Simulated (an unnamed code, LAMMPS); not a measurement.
## Glassy 63GeO2-37Al2O3 (mol %) (112 atoms): from LDA to hybrid functionals

Aim: see how levels and forces of glassy 63GeO2-37Al2O3 (mol %) (112 atoms) change from semilocal to hybrid functionals, and at what cost.

Method: Kohn-Sham DFT, PBE, PAW (set soft_2), plane waves, in the unnamed code.

This is a report of a sequence of runs, with most program output left out.

**1. The starting structure**

The cell holds 112 atoms: 19 Ge, 22 Al and 71 O. Its edges and angles: a = 11.360 Å, b = 11.360 Å, c = 11.360 Å, α = 90.0°, β = 90.0°, γ = 90.0°. 112 atoms (19 Ge, 22 Al, 71 O) placed at random at 3.4 g/cm³, melted at 4000 K for 10 ps at fixed volume with the Morse and Coulomb pair potential with partial charges (Pedone, Malavasi, Menziani, Cormack and Segre, J. Phys. Chem. B 110, 11780 (2006)). Quenched from 4000 K to 300 K at 20 K/ps and fixed volume, held 10 ps at zero pressure.

What the set-up can't give: The quench rate of 20 K/ps far exceeds what a furnace or splat quench reaches, so expect more defects and frozen-in strain than in a real sample. The network of bonds at the start is that of the classical potential that made the cell, and needn't be the one that DFT or experiment would give. The Brillouin zone is sampled at Γ only, in a cell whose shortest periodic width is 11 Å.

**2. How the cell was made**

A classical potential supplies the starting structure, since it reaches far longer times than DFT.

This step: classical MD, Morse and Coulomb pair potential with partial charges (Pedone, Malavasi, Menziani, Cormack and Segre, J. Phys. Chem. B 110, 11780 (2006)) (LAMMPS 22 Jul 2025 - Update 4).

in.lmp

```
# melt-quench of Ge19Al22O71
units metal
atom_style charge
boundary p p p
region box block 0 11.4989 0 11.4989 0 11.4989
create_box 3 box
mass 1 72.6300   # Ge
mass 2 26.9815   # Al
mass 3 15.9990   # O
create_atoms 1 random 19 540251 NULL overlap 1.5 maxtry 2000
create_atoms 2 random 22 540258 NULL overlap 1.5 maxtry 2000
create_atoms 3 random 71 540265 NULL overlap 1.5 maxtry 2000
pair_style hybrid/overlay pedone 5.5 coul/long 8.0
pair_coeff * * coul/long
pair_coeff 1 3 pedone 0.158118 2.294230 2.261313 5   # Ge-O
pair_coeff 2 3 pedone 0.361581 1.900442 2.164818 0.9   # Al-O
pair_coeff 3 3 pedone 0.042395 1.379316 3.618701 22   # O-O
set type 1 charge 2.4
set type 2 charge 1.8
set type 3 charge -1.2
kspace_style pppm 1.0e-4
neigh_modify delay 0 every 1 check yes
thermo_style custom step time temp pe press density
thermo_modify norm yes
timestep 0.002
thermo 100
min_style cg
minimize 1e-4 1e-4 200 2000
reset_timestep 0
velocity all create 4000 540252 mom yes dist gaussian
fix lim all nve/limit 0.05
fix lan all langevin 4000 4000 0.2 540253 zero yes
thermo 500
run 1000 post no
# [... 7 lines left out ...]
fix md all nvt temp 4000 300 0.2
run 92500 post no
unfix md
thermo 1666
fix md all npt temp 300 300 0.2 iso 0 0 2
run 5000 post no
unfix md
write_dump all custom glass.dump id type xs ys zs modify sort id
```

On the command line:

```
> lmp -in in.lmp -log none -nocite
```

**3. Plane-wave single point**

The first run fixes the reference, at a cutoff of 420 eV.

input.yaml

```yaml
crystal:
  lattice:
    - [11.36008, 0.0, 0.0]
    - [0.0, 11.36008, 0.0]
    - [0.0, 0.0, 11.36008]
  atoms:
    - { symbol: Ge, position: [0.0668, 0.18658, 0.19061] }
    - { symbol: Ge, position: [0.09323, 0.7839, 0.04054] }
    - { symbol: Ge, position: [0.64836, 0.14327, 0.68842] }
    - { symbol: Ge, position: [0.50941, 0.54449, 0.09491] }
    - { symbol: Ge, position: [0.22884, 0.52687, 0.01369] }
    - { symbol: Ge, position: [0.12633, 0.46889, 0.3038] }
    - { symbol: Ge, position: [0.50979, 0.64179, 0.4777] }
    - { symbol: Ge, position: [0.65829, 0.70799, 0.23302] }
    - { symbol: Ge, position: [0.3449, 0.18028, 0.84277] }
    - { symbol: Ge, position: [0.69174, 0.92903, 0.48359] }
    - { symbol: Ge, position: [0.45515, 0.73535, 0.7582] }
    - { symbol: Ge, position: [0.94556, 0.9739, 0.37126] }
    - { symbol: Ge, position: [0.61554, 0.24086, 0.23647] }
    - { symbol: Ge, position: [0.16506, 0.80132, 0.69629] }
    - { symbol: Ge, position: [0.43001, 0.41118, 0.35288] }
    - { symbol: Ge, position: [0.61876, 0.93969, 0.89758] }
    - { symbol: Ge, position: [0.86128, 0.12855, 0.98447] }
    - { symbol: Ge, position: [0.2649, 0.98314, 0.18529] }
    - { symbol: Ge, position: [0.93508, 0.48376, 0.5164] }
    - { symbol: Al, position: [0.74006, 0.38925, 0.99513] }
    - { symbol: Al, position: [0.47636, 0.08721, 0.05955] }
    - { symbol: Al, position: [0.08148, 0.29022, 0.76003] }
    - { symbol: Al, position: [0.09265, 0.06414, 0.61752] }
    - { symbol: Al, position: [0.84172, 0.35635, 0.75739] }
    - { symbol: Al, position: [0.36624, 0.14576, 0.56681] }
    - { symbol: Al, position: [0.49694, 0.02132, 0.33542] }
    - { symbol: Al, position: [0.88016, 0.58985, 0.08867] }
    - { symbol: Al, position: [0.81386, 0.74001, 0.85258] }
    - { symbol: Al, position: [0.20204, 0.94102, 0.46498] }
    - { symbol: Al, position: [0.00592, 0.69361, 0.29352] }
    - { symbol: Al, position: [0.84762, 0.72358, 0.62197] }
    - { symbol: Al, position: [0.65735, 0.54145, 0.7841] }
    - { symbol: Al, position: [0.20928, 0.41117, 0.54182] }
    - { symbol: Al, position: [0.43007, 0.45806, 0.85494] }
    - { symbol: Al, position: [0.97093, 0.9385, 0.81713] }
    - { symbol: Al, position: [0.00258, 0.35789, 0.99786] }
    - { symbol: Al, position: [0.2354, 0.67946, 0.45836] }
    - { symbol: Al, position: [0.19085, 0.55546, 0.71754] }
    - { symbol: Al, position: [0.82404, 0.44752, 0.27085] }
    - { symbol: Al, position: [0.70977, 0.98561, 0.16679] }
    - { symbol: Al, position: [0.4842, 0.37565, 0.6113] }
    - { symbol: O, position: [0.89925, 0.82394, 0.73646] }
    - { symbol: O, position: [0.57088, 0.90881, 0.39454] }
    - { symbol: O, position: [0.75073, 0.80433, 0.53956] }
    - { symbol: O, position: [0.91583, 0.05629, 0.86167] }
    - { symbol: O, position: [0.60205, 0.98839, 0.04165] }
    - { symbol: O, position: [0.93218, 0.63575, 0.53259] }
    - { symbol: O, position: [0.97348, 0.52171, 0.26899] }
    - { symbol: O, position: [0.10272, 0.6686, 0.7297] }
    - { symbol: O, position: [0.50431, 0.68746, 0.61667] }
    - { symbol: O, position: [0.84321, 0.64444, 0.96126] }
    - { symbol: O, position: [0.55985, 0.68225, 0.12656] }
    - { symbol: O, position: [0.33254, 0.3111, 0.57025] }
    - { symbol: O, position: [0.24401, 0.57292, 0.57214] }
    - { symbol: O, position: [0.61978, 0.46374, 0.03669] }
    - { symbol: O, position: [0.6287, 0.06875, 0.82396] }
    - { symbol: O, position: [0.98883, 0.08683, 0.2805] }
    - { symbol: O, position: [0.88744, 0.4358, 0.06379] }
    - { symbol: O, position: [0.30697, 0.52514, 0.80735] }
    - { symbol: O, position: [0.9613, 0.32777, 0.84952] }
    - { symbol: O, position: [0.13608, 0.65154, 0.36056] }
    - { symbol: O, position: [0.30706, 0.77491, 0.74469] }
    - { symbol: O, position: [0.76614, 0.24098, 0.9845] }
    - { symbol: O, position: [0.37183, 0.08882, 0.96028] }
    - { symbol: O, position: [0.38524, 0.11322, 0.71392] }
    - { symbol: O, position: [0.38163, 0.6928, 0.41965] }
    - { symbol: O, position: [0.48337, 0.47727, 0.4851] }
    - { symbol: O, position: [0.73395, 0.33268, 0.22722] }
    - { symbol: O, position: [0.04005, 0.99679, 0.4886] }
    - { symbol: O, position: [0.80607, 0.99733, 0.41396] }
    - { symbol: O, position: [0.98647, 0.20824, 0.05896] }
    - { symbol: O, position: [0.83082, 0.44394, 0.41547] }
    - { symbol: O, position: [0.76929, 0.59849, 0.20165] }
    - { symbol: O, position: [0.4306, 0.09128, 0.4408] }
    - { symbol: O, position: [0.13758, 0.41834, 0.69009] }
    - { symbol: O, position: [0.71032, 0.84632, 0.22126] }
    - { symbol: O, position: [0.41778, 0.30923, 0.85561] }
    - { symbol: O, position: [0.76898, 0.22948, 0.71124] }
    [... 28 atom lines left out ...]
    - { symbol: O, position: [0.20316, 0.22229, 0.83057] }
    - { symbol: O, position: [0.61337, 0.66179, 0.37205] }
    - { symbol: O, position: [0.52879, 0.63111, 0.84581] }
    - { symbol: O, position: [0.82701, 0.041, 0.10062] }
    - { symbol: O, position: [0.10214, 0.94738, 0.72173] }
    - { symbol: O, position: [0.97036, 0.83323, 0.32789] }
kpoints:
  mp_grid: { grid: [1, 1, 1] }
hamiltonian:
  xc: pbe
scf:
  occupations: { method: fixed }
output:
  forces: true
  stress: true
  populations: true
  dos:
    method: { smearing: { sigma: 0.08 } }
    de: 0.1
    projected: { site_lists: { Al: [Al], Ge: [Ge], O: [O] } }
  eigenvalues: true
  write_density: true
  write_potential: true
  volumetric_format: npy
```

On the command line:

```
> dft run input.yaml --threads 4 --pin off --max-ram 8192MiB --backend cpu --events-out ev --progress --plain --runs-dir out
```

Elapsed: 34 s, on 4 threads of Arm Neoverse V2, shared host; peak memory 2.2 GiB.

The run gave:

```
free energy                                      : -133768.7806 eV
free energy per atom                             : -1194.3641 eV/atom
SCF cycles                                       : 9
pressure                                         : 10.23 GPa
r.m.s. force component                           : 1.212 eV/Å
longest force                                    : 5.824 eV/Å
Fermi energy                                     : 4.89 eV
gap (highest filled to lowest empty level) : 1.624 eV
spilling of the projection                       : 0.006207
```

The r.m.s. force component of 1.2 eV/Å and the pressure of 10 GPa set the scale for the differences below.

**4. Functional HSE06**

HSE06 mixes in a quarter of exact exchange at short range, which counters self-interaction, at a higher cost.

This step: Kohn-Sham DFT, HSE06, PAW (set soft_2), plane waves (unnamed code).

input.yaml, as its differences from that of step 3:

```diff
@@ -10,3 +10,3 @@
 hamiltonian:
-  xc: pbe
+  xc: hse06
 scf:
@@ -22,4 +22 @@
   eigenvalues: true
-  write_density: true
-  write_potential: true
-  volumetric_format: npy
```

Wall time 11 min (4 threads); peak memory 5.8 GiB.

The program notes that the exchange threshold is loose for the stress and the SCF threshold is loose for the stress.

Forces differ from the reference by 175 meV/Å r.m.s., 14 % of their size; the pressure by -5.7 GPa and the gap by +1.7 eV. It took 11 min and 19 cycles; the reference's time can't be set against it, since the two runs asked for unlike analyses.

Read from the output:

```
free energy                                      : -133787.8199 eV
free energy per atom                             : -1194.5341 eV/atom
SCF cycles                                       : 19
pressure                                         : 4.502 GPa
r.m.s. force component                           : 1.182 eV/Å
longest force                                    : 6.019 eV/Å
Fermi energy                                     : 3.663 eV
gap (highest filled to lowest empty level) : 3.368 eV
spilling of the projection                       : 0.006486
```

Length of the force by element and coordination:

| element | coordination | atoms | mean length of the force (eV/Å) | spread | least | most |
| --- | --- | --- | --- | --- | --- | --- |
| Al | all | 22 | 2.05 | 1.16 | 0.304 | 5.40 |
| Al | 4 | 20 | 2.13 | 1.18 | 0.304 | 5.40 |
| Al | 5 | 2 | 1.28 | 0.199 | 1.08 | 1.48 |
| Ge | all | 19 | 1.92 | 0.916 | 0.593 | 3.41 |
| Ge | 4 | 18 | 1.89 | 0.931 | 0.593 | 3.41 |
| Ge | 5 | 1 | 2.49 | 0 | 2.49 | 2.49 |
| O | all | 71 | 1.69 | 0.905 | 0.345 | 6.02 |
| O | 2 | 46 | 1.82 | 1.05 | 0.345 | 6.02 |
| O | 3 | 25 | 1.46 | 0.449 | 0.728 | 2.24 |

Löwdin charges by element and coordination (they lack the spilled electrons, 0.044 e an atom on average):

| element | coordination | atoms | mean charge (e) | spread | least | most |
| --- | --- | --- | --- | --- | --- | --- |
| Al | all | 22 | 1.43 | 0.0218 | 1.37 | 1.47 |
| Al | 4 | 20 | 1.43 | 0.0167 | 1.40 | 1.47 |
| Al | 5 | 2 | 1.38 | 0.0147 | 1.37 | 1.40 |
| Ge | all | 19 | 1.73 | 0.0244 | 1.64 | 1.76 |
| Ge | 4 | 18 | 1.73 | 0.012 | 1.72 | 1.76 |
| Ge | 5 | 1 | 1.64 | 0 | 1.64 | 1.64 |
| O | all | 71 | -0.837 | 0.0458 | -0.932 | -0.739 |
| O | 2 | 46 | -0.839 | 0.0422 | -0.932 | -0.761 |
| O | 3 | 25 | -0.833 | 0.0515 | -0.904 | -0.739 |

Density of states as counts of states in windows of 1 eV (from the Fermi level), total and the larger projections:

| from (eV) | to (eV) | total | O p | Ge p |
| --- | --- | --- | --- | --- |
| -14 | -12 | 0.0 | 0.0 | 0.0 |
| -12 | -11 | 2.0 | 1.2 | 0.0 |
| -11 | -10 | 9.9 | 6.0 | 0.4 |
| -10 | -9 | 10.1 | 6.4 | 0.4 |
| -9 | -8 | 12.9 | 8.7 | 0.7 |
| -8 | -7 | 28.5 | 21.3 | 2.7 |
| -7 | -6 | 40.4 | 31.3 | 4.3 |
| -6 | -5 | 46.7 | 37.8 | 3.6 |
| -5 | -4 | 53.7 | 45.9 | 2.5 |
| -4 | -3 | 65.2 | 59.6 | 1.4 |
| -3 | -2 | 79.4 | 75.3 | 0.8 |
| -2 | -1 | 57.3 | 55.0 | 0.4 |
| -1 | 0 | 19.5 | 18.8 | 0.1 |
| 0 | 1 | 0.4 | 0.4 | 0.0 |
| 1 | 3 | 0.0 | 0.0 | 0.0 |
| 3 | 4 | 2.0 | 0.2 | 0.1 |
| 4 | 5 | 5.0 | 0.9 | 0.7 |

The curve was stored every 0.10 eV, coarse against its broadening of 0.08 eV, so these counts are rough.

With fixed occupations the program's Fermi level is the highest filled level; weight inside the gap is the broadening of levels at its edges.

Between -26 and -14 eV lie 159 more states.

The stored curve holds about 585 of the 758 electrons; the rest, give or take the few that broadening carries across the Fermi level, lie in deeper levels below its range.

The levels nearest the highest filled one (over half full), pooled over k-points and spins:

| level less the highest filled one (eV) | occupation |
| --- | --- |
| -0.675 | 2 |
| -0.666 | 2 |
| -0.623 | 2 |
| -0.388 | 2 |
| -0.303 | 2 |
| 0 | 2 |
| 3.37 | 0 |
| 4.50 | 0 |
| 4.80 | 0 |
| 5.04 | 0 |
| 5.26 | 0 |
| 5.61 | 0 |

**5. Functional r2SCAN (500 eV)**

The meta-GGA r2SCAN uses the kinetic energy density as well as the density and its gradient. Besides, the cutoff goes from 420 to 500 eV.

This step: Kohn-Sham DFT, r2SCAN, PAW (set soft_2), plane waves (unnamed code).

input.yaml, as its differences from that of step 4:

```diff
@@ -10,3 +10,3 @@
 hamiltonian:
-  xc: hse06
+  xc: r2scan
 scf:
```

The job ended after 71 s (4 threads; peak memory 4.6 GiB; 4.6 min of CPU time).

Forces differ from the reference by 144 meV/Å r.m.s., 12 % of their size; the pressure by -5.6 GPa and the gap by +0.58 eV. It took 71 s and 9 cycles; the reference's time can't be set against it, since the two runs asked for unlike analyses.

**6. Functional LDA**

LDA has no gradient correction and tends to overbind.

This step: Kohn-Sham DFT, LDA, PAW (set soft_2), plane waves (unnamed code).

input.yaml, as its differences from that of step 5:

```diff
@@ -10,3 +10,3 @@
 hamiltonian:
-  xc: r2scan
+  xc: lda
 scf:
```

Wall time 32 s (4 threads); peak memory 2.1 GiB.

Forces differ from the reference by 181 meV/Å r.m.s., 15 % of their size; the pressure by -8.5 GPa and the gap by -0.10 eV.

**7. Functional PBE0**

PBE0 mixes in a quarter of exact exchange at all ranges.

This step: Kohn-Sham DFT, PBE0, PAW (set soft_2), plane waves (unnamed code).

input.yaml, as its differences from that of step 6:

```diff
@@ -10,3 +10,3 @@
 hamiltonian:
-  xc: lda
+  xc: pbe0
 scf:
```

The job ended after 11 min (4 threads; peak memory 5.8 GiB; 42 min of CPU time).

Forces differ from the reference by 176 meV/Å r.m.s., 14 % of their size; the pressure by -5.8 GPa and the gap by +2.5 eV. It took 11 min and 19 cycles; the reference's time can't be set against it, since the two runs asked for unlike analyses.

**8. Functional PBEsol**

PBEsol restores the gradient expansion of exchange for slowly varying densities and usually gives shorter bonds in solids than PBE.

This step: Kohn-Sham DFT, PBEsol, PAW (set soft_2), plane waves (unnamed code).

input.yaml, as its differences from that of step 7:

```diff
@@ -10,3 +10,3 @@
 hamiltonian:
-  xc: pbe0
+  xc: pbesol
 scf:
```

Elapsed: 31 s, on 4 threads; peak memory 2.2 GiB; 2 min of CPU time.

Forces differ from the reference by 89 meV/Å r.m.s., 7.3 % of their size; the pressure by -3.9 GPa and the gap by -0.049 eV.

**9. A run with a doubtful setting**

The input is spoilt on purpose; the run shows how that looks.

This step: Kohn-Sham DFT, PBE+U, PAW (set soft_2), plane waves (unnamed code).

input.yaml, the sections that differ from step 8:

```yaml
hamiltonian:
  xc: pbe
  hubbard: { sites: [{ species: Al, l: f, u_eff: 4.0 }] }
scf:
  occupations: { method: fixed }
  max_iter: 100
output:
  forces: true
# crystal, kpoints: as in step 8
```

The job ended after 0.07 s (4 threads; peak memory 0.077 GiB).

The run ended with an error.

The program's message: “Error: inconsistent input (hamiltonian.hubbard.sites[].l, hamiltonian.hubbard.sites[].shell): the file of Al doesn't list 4f, and it can't be added: PBE doesn't bind the shell 4f of the free atom, who …”

The fault in the input: a U on a shell that isn't there (hamiltonian.hubbard.sites = [{"species": "Al", "l": "f", "u_eff": 4.0}]). The fix is to take out hamiltonian.hubbard.sites.

**10. Cost against change**

Each row is set against the plane-wave reference (Kohn-Sham DFT, PBE, PAW (set soft_2), plane waves; r.m.s. force component 1.21 eV/Å). Times are for 4 threads of Arm Neoverse V2, shared host. The reference's time includes grids, which some other runs skip.

| run | Δ force, r.m.s. (meV/Å) | share of r.m.s. force (%) | Δ pressure (GPa) | Δ gap (eV) | cycles | time | host memory (GiB) |
| --- | --- | --- | --- | --- | --- | --- | --- |
| reference | - | - | - | - | 9 | 34 s | 2.2 |
| functional HSE06 | 175 | 14.5 | -5.73 | 1.74 | 19 | 11 min | 5.8 |
| functional r2SCAN (500 eV) | 144 | 11.9 | -5.58 | 0.579 | 9 | 71 s | 4.6 |
| functional LDA | 181 | 15.0 | -8.54 | -0.104 | 10 | 32 s | 2.1 |
| functional PBE0 | 176 | 14.5 | -5.81 | 2.50 | 19 | 11 min | 5.8 |
| functional PBEsol | 88.5 | 7.30 | -3.85 | -0.0493 | 10 | 31 s | 2.2 |

(Continued in part 2 of 2.)

[Logs are printed without paths, hosts, clocks, repeated set-up lines and the standing remarks that a program may print on its own settings, such as how far it seeks lower states.]

[Hosts, paths, dates, database ids (printed as entryN), source tags and the programs' standing remarks are cut or masked in the printed files.]
